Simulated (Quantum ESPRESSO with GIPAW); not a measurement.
# BaTiO3: reducing one 47Ti shielding tensor by hand

A GIPAW calculation (PBE, plane-wave PAW, Quantum ESPRESSO with GIPAW in a patched development version; no macroscopic shape term) gives this shielding tensor, in ppm and Cartesian axes, for one Ti site of BaTiO3 (atom 2; TiO6; site symmetry 4mm):

```
   -395.77        0.00        0.00
      0.00     -395.77        0.00
      0.00        0.00     -343.95
```

The cell is the P4mm form of a database entry, atoms relaxed, static and at 0 K, with no spin-orbit coupling beside its heavy atoms.

**Task.** Find the isotropic shielding, the principal values, span and skew, and the reduced anisotropy and asymmetry.

1. The isotropic value is a third of the trace: (-395.77 − 395.77 − 343.95) / 3 = -378.5 ppm.

2. Line positions depend to first order on the symmetric part alone, (σ + σᵀ)/2, which here differs from the tensor by rounding at most. Less the isotropic value it is

```
    -17.27        0.00        0.00
      0.00      -17.27        0.00
      0.00        0.00       34.55
```

3. For this traceless matrix D, let p = tr(D²)/6 = 298.4 and q = det(D)/2 = 5154. With φ = arccos(q / p^(3/2)) / 3 = 0.00°, the eigenvalues are 2√p cos(φ + 120°·m): 34.5, -17.3 and -17.3. So σ11 = -395.8, σ22 = -395.8 and σ33 = -343.9 ppm.

4. Span Ω = σ33 − σ11 = 51.8 ppm. Skew κ = 3(σ_iso − σ22)/Ω = 1.00.

5. In the Haeberlen order, zz is the value farthest from σ_iso (-343.9), yy the nearest (-395.8). The reduced anisotropy is σ_zz − σ_iso = 34.5 ppm and η = (σ_yy − σ_xx)/(σ_zz − σ_iso) = 0.00. η = 0 and κ = ±1 follow from the axis through the site.

6. From the shielding alone, a static powder pattern of a rigid site is 51.8 ppm wide, with its peak 51.8 ppm from the most shielded edge; the quadrupolar coupling of this nucleus reshapes it and can swamp it.

Measured cost of this study's runs, whether or not they are used above (PBE, BaTiO3, 5 atoms, k-mesh 7×7×7, cutoff 60 Ry), all on 4 MPI ranks of Arm Neoverse V2, shared host:

| program | run | wall time |
| --- | --- | --- |
| Quantum ESPRESSO's pw.x | SCF | 75 s |
| Quantum ESPRESSO's gipaw.x | NMR shieldings | 7.2 min |

Each time is that of one step. Some steps read the files of earlier runs, which need not all be listed here.

[Banner, clock, file and message-heading lines were taken out of the pw.x and gipaw.x logs.]

[Logs are printed without paths, hosts, clocks, repeated set-up lines and the standing remarks that a program may print on its own settings, such as how far it seeks lower states.]

[Hosts, paths, dates, database ids (printed as entryN), source tags and the programs' standing remarks are cut or masked in the printed files.]

[This study's Quantum ESPRESSO runs used a patched development version (8.0dev).]
